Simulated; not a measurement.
# Charge state +1 of Si_Mg in MgH2 (Pbcn), part 2 of 3

Wanted: the geometry of Si_Mg at charge +1 in MgH2 (Pbcn), and the states that it brings. We take a cell of 96 host atoms with 1 Mg taken out and 1 Si put in.

Plane-wave PAW DFT, PBEsol; relaxation and single points of a defect supercell at fixed charge in a uniform background.

So far: Set-up; Relaxation, PBEsol.

**3. Levels and charges at this geometry**

Level of this step: plane-wave PAW DFT, PBEsol; single point of a charged defect supercell on the structure relaxed with PBEsol.

Defect states can disperse in a cell of this size, so the energy is taken again at a 2×2×2 shifted mesh, on the relaxed structure. This run also reports how far each state near the gap is spread, and the spin density at the nuclei.

The sampling is now a 2×2×2 shifted mesh.

Contents of qp1_M1.point/input.yaml:

```yaml
crystal:
  checkpoint: "../qp1_M1.relax.run"
  host: checkpoint
total_charge: 1
basis:
  ecutwfc: 420
  xc_grid: 2
hamiltonian:
  xc: pbesol
kpoints:
  mp_grid: { grid: [2, 2, 2], shift: [0.5, 0.5, 0.5] }
magnetization:
  spin_polarized: true
  initial_magnetization: 1
  spin_locking: { lock_magnetization: hard }
scf:
  occupations: { method: fermi_dirac, width: 0.01 }
  max_iter: 60
output:
  forces: true
  eigenvalues: true
  charged_corrections:
    epsilon: [4.23, 4.33, 4.34]
    static_epsilon: [11.82, 11.4, 11.83]
    defect_position: [0.5, 0.665234, 0.375]
  eigenstates: { localisation: true }
  populations: true
  efg: {}
  band_densities: [{ bands: [v1, v1] }, { bands: [c1, c1] }]
  write_density: true
  write_potential: true
  volumetric_format: npy
  elf: true
checkpoint:
  read: "../qp1_M1.relax.run"
  write: "../qp1_M1.point.run"
  compress: false
  write_wavefunctions: false
  write_every: 100000
```

The run is started by

```
> dft run input.yaml --threads 4 --pin off --max-ram 7536MiB --backend cpu --events-out ev --progress --plain --runs-dir out
```

Numbers of over 12 decimals in the logs are rounded to 6 here.

The program printed:

```text
[...]
crystal.checkpoint: the structure is that of <dir>, a `relax` run, at its step 5: its result, under pbesol at a charge of 1 e; 96 atoms read, 0 with a starting moment; crystal.structure_sha256 for this input is
[...]
Crystal: 96 atoms, lattice volume = 945.341 Å³
Basis set: ecut = 420 eV, 18469 PW (Γ), exchange–correlation on 120×150×144 points (8 copies of the dense FFT grid, shifted against one another)
Bands: 285, of which v1, the nominal top of the filled ones, is band 189 counted from 1 (188 counted from 0)
Symmetry: 1 space group operations
[...]
k-points: 4 of 8 (time reversal used)
[...]
Starting moments: Σ|m| = 1 μB on 96 of 96 sites; this step starts from the density that it was given
[...]
iter 1 solved again at ethr=1.63e-7 eV; its pass at ethr=3.10e-3 eV (dr2=6.13e-4 eV) is discarded
[...]
SCF iter   6: F=-60916.115591 eV  HF=-60916.115591 eV  |F-HF|=1.46e-10  |Δ(HF+E_count)|=   8.13e-9  Δρ=1.06e-7 (↑1.01e-7 ↓1.06e-7)  dr2=3.63e-10  dr2_m=2.61e-11  M=1.000 μB ∫|m|=1.052 μB  ethr=2.09e-12  ⟨swp⟩=6.0  Hψ=8856  notcnv=0
SCF 1 converged in 6 iterations: F = -60916.115591 eV  dr2 = 3.63e-10
[...]
SCF converged after 6 iterations
Stability checked in part: among states of this total moment the steps that led to this state did not find it unstable. No probe was made; neither looks for a lower state of another moment (fixed_total_moment; see scf.lower_state_search)
Magnetization: 1.0000 μB (189.0000 up, 188.0000 down)
Absolute magnetization: 1.0522 μB (∫|ρ↑−ρ↓|, with the PAW one-centre terms)
[...]
Per-site moments (μB) at R_I (Å): [(0.00180726, 0.775555), (0.00105157, 0.785437), (0.000577151, 0.782445), [... 93 left out ...]
Free energy (F): -60916.115591 eV
[...]
Internal energy: -60916.115591 eV  (E = F + TS)
E sigma→0 (E₀):  -60916.115591 eV
Fermi energy:    5.210898 (↑ 5.549759, ↓ 3.691364) eV
[...]
--- Forces (eV/Å), atoms counted from 1 ---
  atom   1  Mg    -0.00086531     0.00293403     0.00700010
  atom   2  Mg     0.00218984     0.00071051     0.00543137
  [... 2 atoms left out ...]
  atom   5  H     -0.00005947    -0.00409988    -0.00889108
  [... 25 atoms left out ...]
  atom  31  H      0.01282989     0.01270566     0.00436051
  [... 1 atom left out ...]
  atom  33  H     -0.01595083    -0.00873874    -0.00182518
  [... 1 atom left out ...]
  atom  35  H     -0.01341669    -0.00317130    -0.00846141
  [... 32 atoms left out ...]
  atom  68  H     -0.00068431     0.00831908     0.00870400
  [... 5 atoms left out ...]
  atom  74  Mg    -0.00088130    -0.00697249     0.00169730
  [... 1 atom left out ...]
  atom  76  Si    -0.00207280     0.00218000    -0.00082934
  [... 1 atom left out ...]
  atom  78  H      0.00485535     0.01033864     0.00279213
  [... 5 atoms left out ...]
  atom  84  H     -0.00539055    -0.01180788    -0.01159511
  [... 9 atoms left out ...]
  atom  94  H      0.01011087     0.00433908     0.00706577
  [... 2 atoms left out ...]
  max |Σ_I F_I| component: 2.13e-6 eV/Å
--- PAW observables at the nuclei: V_zz in 10²¹ V/m², potentials from the cell's mean, atoms counted from 1 ---
  [... 8 lines on atoms farther from the defect left out ...]
  atom   5  H  V_zz =    -0.519598   η = 0.6345   by run symmetry: allowed
            electrostatic potential = -38.703774 V   contact ρ = 2.853816 e/Å³   contact ρ_s (e/Å³): all electrons +0.013442, valence +0.013509
  [... 50 lines on atoms farther from the defect left out ...]
  atom  31  H  V_zz =    +0.594987   η = 0.8476   by run symmetry: allowed
[...]
atom  33  H  V_zz =    +0.746021   η = 0.3682   by run symmetry: allowed
[...]
atom  35  H  V_zz =    +0.674782   η = 0.6369   by run symmetry: allowed
[...]
atom  68  H  V_zz =    -0.523673   η = 0.6426   by run symmetry: allowed
[...]
atom  74  Mg V_zz =    -0.847291   η = 0.5654   by run symmetry: allowed
[...]
atom  76  Si V_zz =    -0.207699   η = 0.7284   by run symmetry: allowed
[...]
atom  78  H  V_zz =    +0.593052   η = 0.8615   by run symmetry: allowed
[...]
atom  84  H  V_zz =    +0.743291   η = 0.3791   by run symmetry: allowed
[...]
atom  94  H  V_zz =    +0.679633   η = 0.6337   by run symmetry: allowed
[...]
F Makov-Payne    = n/a  (the rows are of the electrons' constant alone; dft place-levels tells what screens the charge)
[...]
--- Band table (eV; the first three rows and the last of 8) ---
[...]
[... further k-points left out ...]
--- Löwdin populations: 96 sites ---
  site symbol       q [e]    m [muB]
     0     Mg      8.5746     0.0043
     1     Mg      8.5707     0.0069
  [... 2 atoms left out ...]
     4      H      1.6618     0.0070
  [... 25 atoms left out ...]
    30      H      1.3691     0.0170
  [... 1 atom left out ...]
    32      H      1.3232     0.0397
  [... 1 atom left out ...]
    34      H      1.3465     0.0254
  [... 32 atoms left out ...]
    67      H      1.6621     0.0071
  [... 5 atoms left out ...]
    73     Mg      8.5779     0.0321
  [... 1 atom left out ...]
    75     Si      3.7733     0.2637
  [... 1 atom left out ...]
    77      H      1.3701     0.0169
  [... 5 atoms left out ...]
    83      H      1.3251     0.0397
  [... 9 atoms left out ...]
    93      H      1.3454     0.0252
  [... 2 atoms left out ...]
  spilling = 0.007658 (of n_electrons = 377.000000)
--- Band densities, each state counted as filled ---
  window                                       electrons  max residual (eV)  cut levels
  bands: [v1, v1]                    1.000000 + 1.000000             4.4e-4           0
  bands: [c1, c1]                    1.000000 + 1.000000             3.1e-4           0
```

Wall time 2.9 min (4 threads of Arm Neoverse V1, shared host); peak memory 5.3 GiB.

Reading the cycles: dr2 is the Hartree energy of the density residual (eV), the measure of convergence; HF is the Harris–Foulkes estimate of the energy, which meets the free energy F at convergence.

Under PBEsol at a 2×2×2 shifted mesh the largest force component on this structure is 0.02 eV/Å.

States next to the filling edge at the first k-point, on the run's own zero (eigenstates.tsv). The participation number counts the atoms that a state is spread over, of 96; bands count from 0.

| spin | band | energy (eV) | occupation | participation | largest share on | share |
| --- | --- | --- | --- | --- | --- | --- |
| down | 182 | 1.839 | 1.00 | 45.0 | H46 | 0.06 |
| down | 183 | 1.895 | 1.00 | 37.9 | H53 | 0.06 |
| down | 184 | 1.940 | 1.00 | 53.3 | H9 | 0.05 |
| down | 185 | 1.997 | 1.00 | 45.9 | H22 | 0.04 |
| down | 186 | 2.057 | 1.00 | 45.7 | H93 | 0.04 |
| down | 187 | 2.081 | 1.00 | 51.8 | H17 | 0.05 |
| down | 188 | 5.292 | 0.00 | 26.9 | Si76 | 0.12 |
| down | 189 | 6.200 | 0.00 | 87.7 | H31 | 0.02 |
| down | 190 | 6.303 | 0.00 | 81.6 | Mg28 | 0.02 |
| down | 191 | 6.361 | 0.00 | 74.0 | H35 | 0.03 |
| down | 192 | 6.531 | 0.00 | 71.2 | H31 | 0.04 |
| up | 183 | 1.885 | 1.00 | 37.7 | H53 | 0.05 |
| up | 184 | 1.928 | 1.00 | 52.2 | H9 | 0.05 |
| up | 185 | 1.987 | 1.00 | 43.7 | H22 | 0.05 |
| up | 186 | 2.048 | 1.00 | 44.7 | H93 | 0.05 |
| up | 187 | 2.072 | 1.00 | 50.7 | H17 | 0.05 |
| up | 188 | 5.055 | 1.00 | 25.3 | Si76 | 0.12 |
| up | 189 | 6.151 | 0.00 | 83.8 | H31 | 0.03 |
| up | 190 | 6.240 | 0.00 | 78.5 | H78 | 0.03 |
| up | 191 | 6.282 | 0.00 | 65.9 | H35 | 0.04 |
| up | 192 | 6.442 | 0.00 | 65.6 | H31 | 0.04 |
| up | 193 | 6.572 | 0.00 | 76.9 | H35 | 0.03 |

Under PBEsol at the first k-point of a 2×2×2 shifted mesh, the highest filled state is spin up, spread over 25 of 96 atoms, and the lowest empty one, 0.24 eV above it, is spin down, spread over 27 of 96 atoms.

Löwdin populations of the atoms near the centre, and their excess over far atoms of the same element, which can also hold differences between inequivalent host sites (the log counts sites from 0):

| atom | distance from the centre (Å) | electrons | excess |
| --- | --- | --- | --- |
| Si76 | 0.13 | 3.773 | - |
| H84 | 1.58 | 1.325 | -0.342 |
| H33 | 1.59 | 1.323 | -0.344 |
| H35 | 1.70 | 1.347 | -0.320 |
| H94 | 1.70 | 1.345 | -0.321 |
| H78 | 1.80 | 1.370 | -0.297 |
| H31 | 1.81 | 1.369 | -0.298 |
| H5 | 3.08 | 1.662 | -0.005 |

The largest moments in the atoms' spheres: Si76 0.07, H84 0.02, H33 0.02, H35 0.01, H94 0.01, H78 0.01 μB.

Contact couplings A = (2/3) μ0 ge μB gN μN ρs / (2S h), for each element's most abundant magnetic isotope:

| atom | isotope | distance from the centre (Å) | contact spin density (e/Å³) | A (MHz) |
| --- | --- | --- | --- | --- |
| Si76 | 29Si | 0.13 | 11.0 | -1452.9 |
| H33 | 1H | 1.59 | 0.0325 | 21.5 |
| H84 | 1H | 1.58 | 0.0324 | 21.5 |
| Mg74 | 25Mg | 3.12 | 0.378 | -15.3 |
| Mg86 | 25Mg | 3.13 | 0.354 | -14.3 |
| Mg88 | 25Mg | 4.89 | 0.346 | -14.0 |
| H82 | 1H | 3.42 | 0.0211 | 14.0 |
| H47 | 1H | 3.43 | 0.0211 | 13.9 |
| H29 | 1H | 3.62 | 0.0210 | 13.9 |
| H92 | 1H | 3.61 | 0.0201 | 13.3 |

Spin density in the ac plane at fractional y = 0.665, through the centre, with atoms of Mg and H and Si within 0.45 Å of it.

Ten even steps from '0' (-0.32 × 1e-2 e/Å³) to '9' (4.13 × 1e-2 e/Å³), each cell a mean:
```
0000000000000112110000000
0000000000000111110000000
0000000000001111100000000
0000000011110000000000000
0000000111210000000000000
0000000112210000110000000
0000000012110011111100011
0000000000000112221100000
0000000000001123432100000
0000001111111134542110000
1110011111100124432110000
1110011111001001221100000
0000011110135420001100000
0000011001477883100000000
0000000002884695100000000
0000000002896684100100000
0000000000377641001100000
0000011110012210111110001
1000011233200001111100011
0000012345421111111100011
0000012344321100000000000
0000011233211000000000000
0100001122110011100000000
0100001111100112210000000
```
Columns run along a (9.0 Å), rows up along c (9.8 Å). Atoms in or near the plane, at fractional coordinates: Mg at (0.00, 0.38), H at (0.11, 0.04), H at (0.40, 0.23), Mg at (0.00, 0.88), H at (0.12, 0.54), H at (0.39, 0.71), Si at (0.50, 0.38), H at (0.61, 0.04), H at (0.88, 0.21), Mg at (0.50, 0.88), H at (0.60, 0.52), H at (0.89, 0.71).

Electrostatic potential energy in the ac plane at fractional y = 0.665, through the centre, with atoms of Mg and H and Si within 0.45 Å of it. With pseudopotentials it is smooth inside the atoms' cores, unlike the true potential.

Values in eV, 13 rows by 16 columns, each cell a mean:
```
-16  -1   5   7   7   6   2 -11 -16  -2   5   7   7   6   2 -11
-49 -14   4   7   7   6  -4 -41 -48 -15   4   7   7   6  -4 -41
-15  -1   5   7   7   6   2 -10 -15  -1   6   7   7   6   2 -10
  5   6   5   4   3   2  -4   4   5   6   6   4   4   2  -6   4
  7   6   3  -2  -4   1   4   7   7   6   4  -1  -2   2   4   7
  7   2  -1   1   0   3   6   7   6  -1   1   1   0   3   6   7
  0   1   3   6   6   6   5   0  -2  -8   0   6   6   6   5   1
-38  -9   4   7   7   6  -4 -35 -41 -14   4   7   7   6  -2 -31
-38  -9   4   7   7   6  -4 -34 -40 -13   4   7   7   6  -2 -30
  1   4   6   6   6   4 -10  -2   0   4   6   6   6   4   1   1
  7   6   5   1   0   2  -2   5   7   6   4   1   0   1  -1   6
  7   5   2  -1  -2   2   6   7   7   5   2  -2  -4   2   6   7
  5  -2  -2   4   4   5   6   5   5  -1  -1   4   3   5   6   5
```
Columns run along a (9.0 Å; values clipped at the 3rd and 97th percentile), rows up along c (9.8 Å). Atoms in or near the plane, at fractional coordinates: Mg at (0.00, 0.38), H at (0.11, 0.04), H at (0.40, 0.23), Mg at (0.00, 0.88), H at (0.12, 0.54), H at (0.39, 0.71), Si at (0.50, 0.38), H at (0.61, 0.04), H at (0.88, 0.21), Mg at (0.50, 0.88), H at (0.60, 0.52), H at (0.89, 0.71).

Valence density in the ac plane at fractional y = 0.665, through the centre, with atoms of Mg and H and Si within 0.45 Å of it. It is the smooth field of the valence electrons, not physical close to the nuclei.

Ten steps, logarithmic in the rise over the least value, from '_' (0 e/Å³) to '@' (23 e/Å³), each cell a mean:
```
........________________..........________________
**==..________________==**++::________________::++
@@##::______________..##@@@@==________________==@@
%%**..______________..**%%%%--________________--##
--..________________....--::__________________..::
________________........__________________........
________________..::::..________________..::--::..
______________....::::..________________..::::....
____________..__......____________________......__
____........________________......________________
__..::::::..______________..::::..________________
__..::::..______________....::--::..______________
........____________......::::::..________________
**==..____________..........::..______________::++
@@##::____________......__......______________==%%
%%**..____________..............______________--##
--..______________..::::........____________....::
________________..::--::......__________....::....
________________..::--::..______________..::::::..
________________........________________..::::..__
______________________________________..__....____
__........__________________........______________
__..::::::..______________..::--::..______________
__..::::..________________....::::..______________
```
Columns run along a (9.0 Å), rows up along c (9.8 Å). Atoms in or near the plane, at fractional coordinates: Mg at (0.00, 0.38), H at (0.11, 0.04), H at (0.40, 0.23), Mg at (0.00, 0.88), H at (0.12, 0.54), H at (0.39, 0.71), Si at (0.50, 0.38), H at (0.61, 0.04), H at (0.88, 0.21), Mg at (0.50, 0.88), H at (0.60, 0.52), H at (0.89, 0.71).

(Continued in part 3 of 3.)

[Logs are printed without paths, hosts, clocks, repeated set-up lines and the standing remarks that a program may print on its own settings, such as how far it seeks lower states.]

[Hosts, paths, dates, database ids (printed as entryN), source tags and the programs' standing remarks are cut or masked in the printed files.]

[A defect's name tells the site on which it was built; relaxed atoms can leave that site.]

[For some hosts the program warned that the k-mesh of the response run may be too coarse for force constants and the static dielectric constant; such warnings are not shown here.]
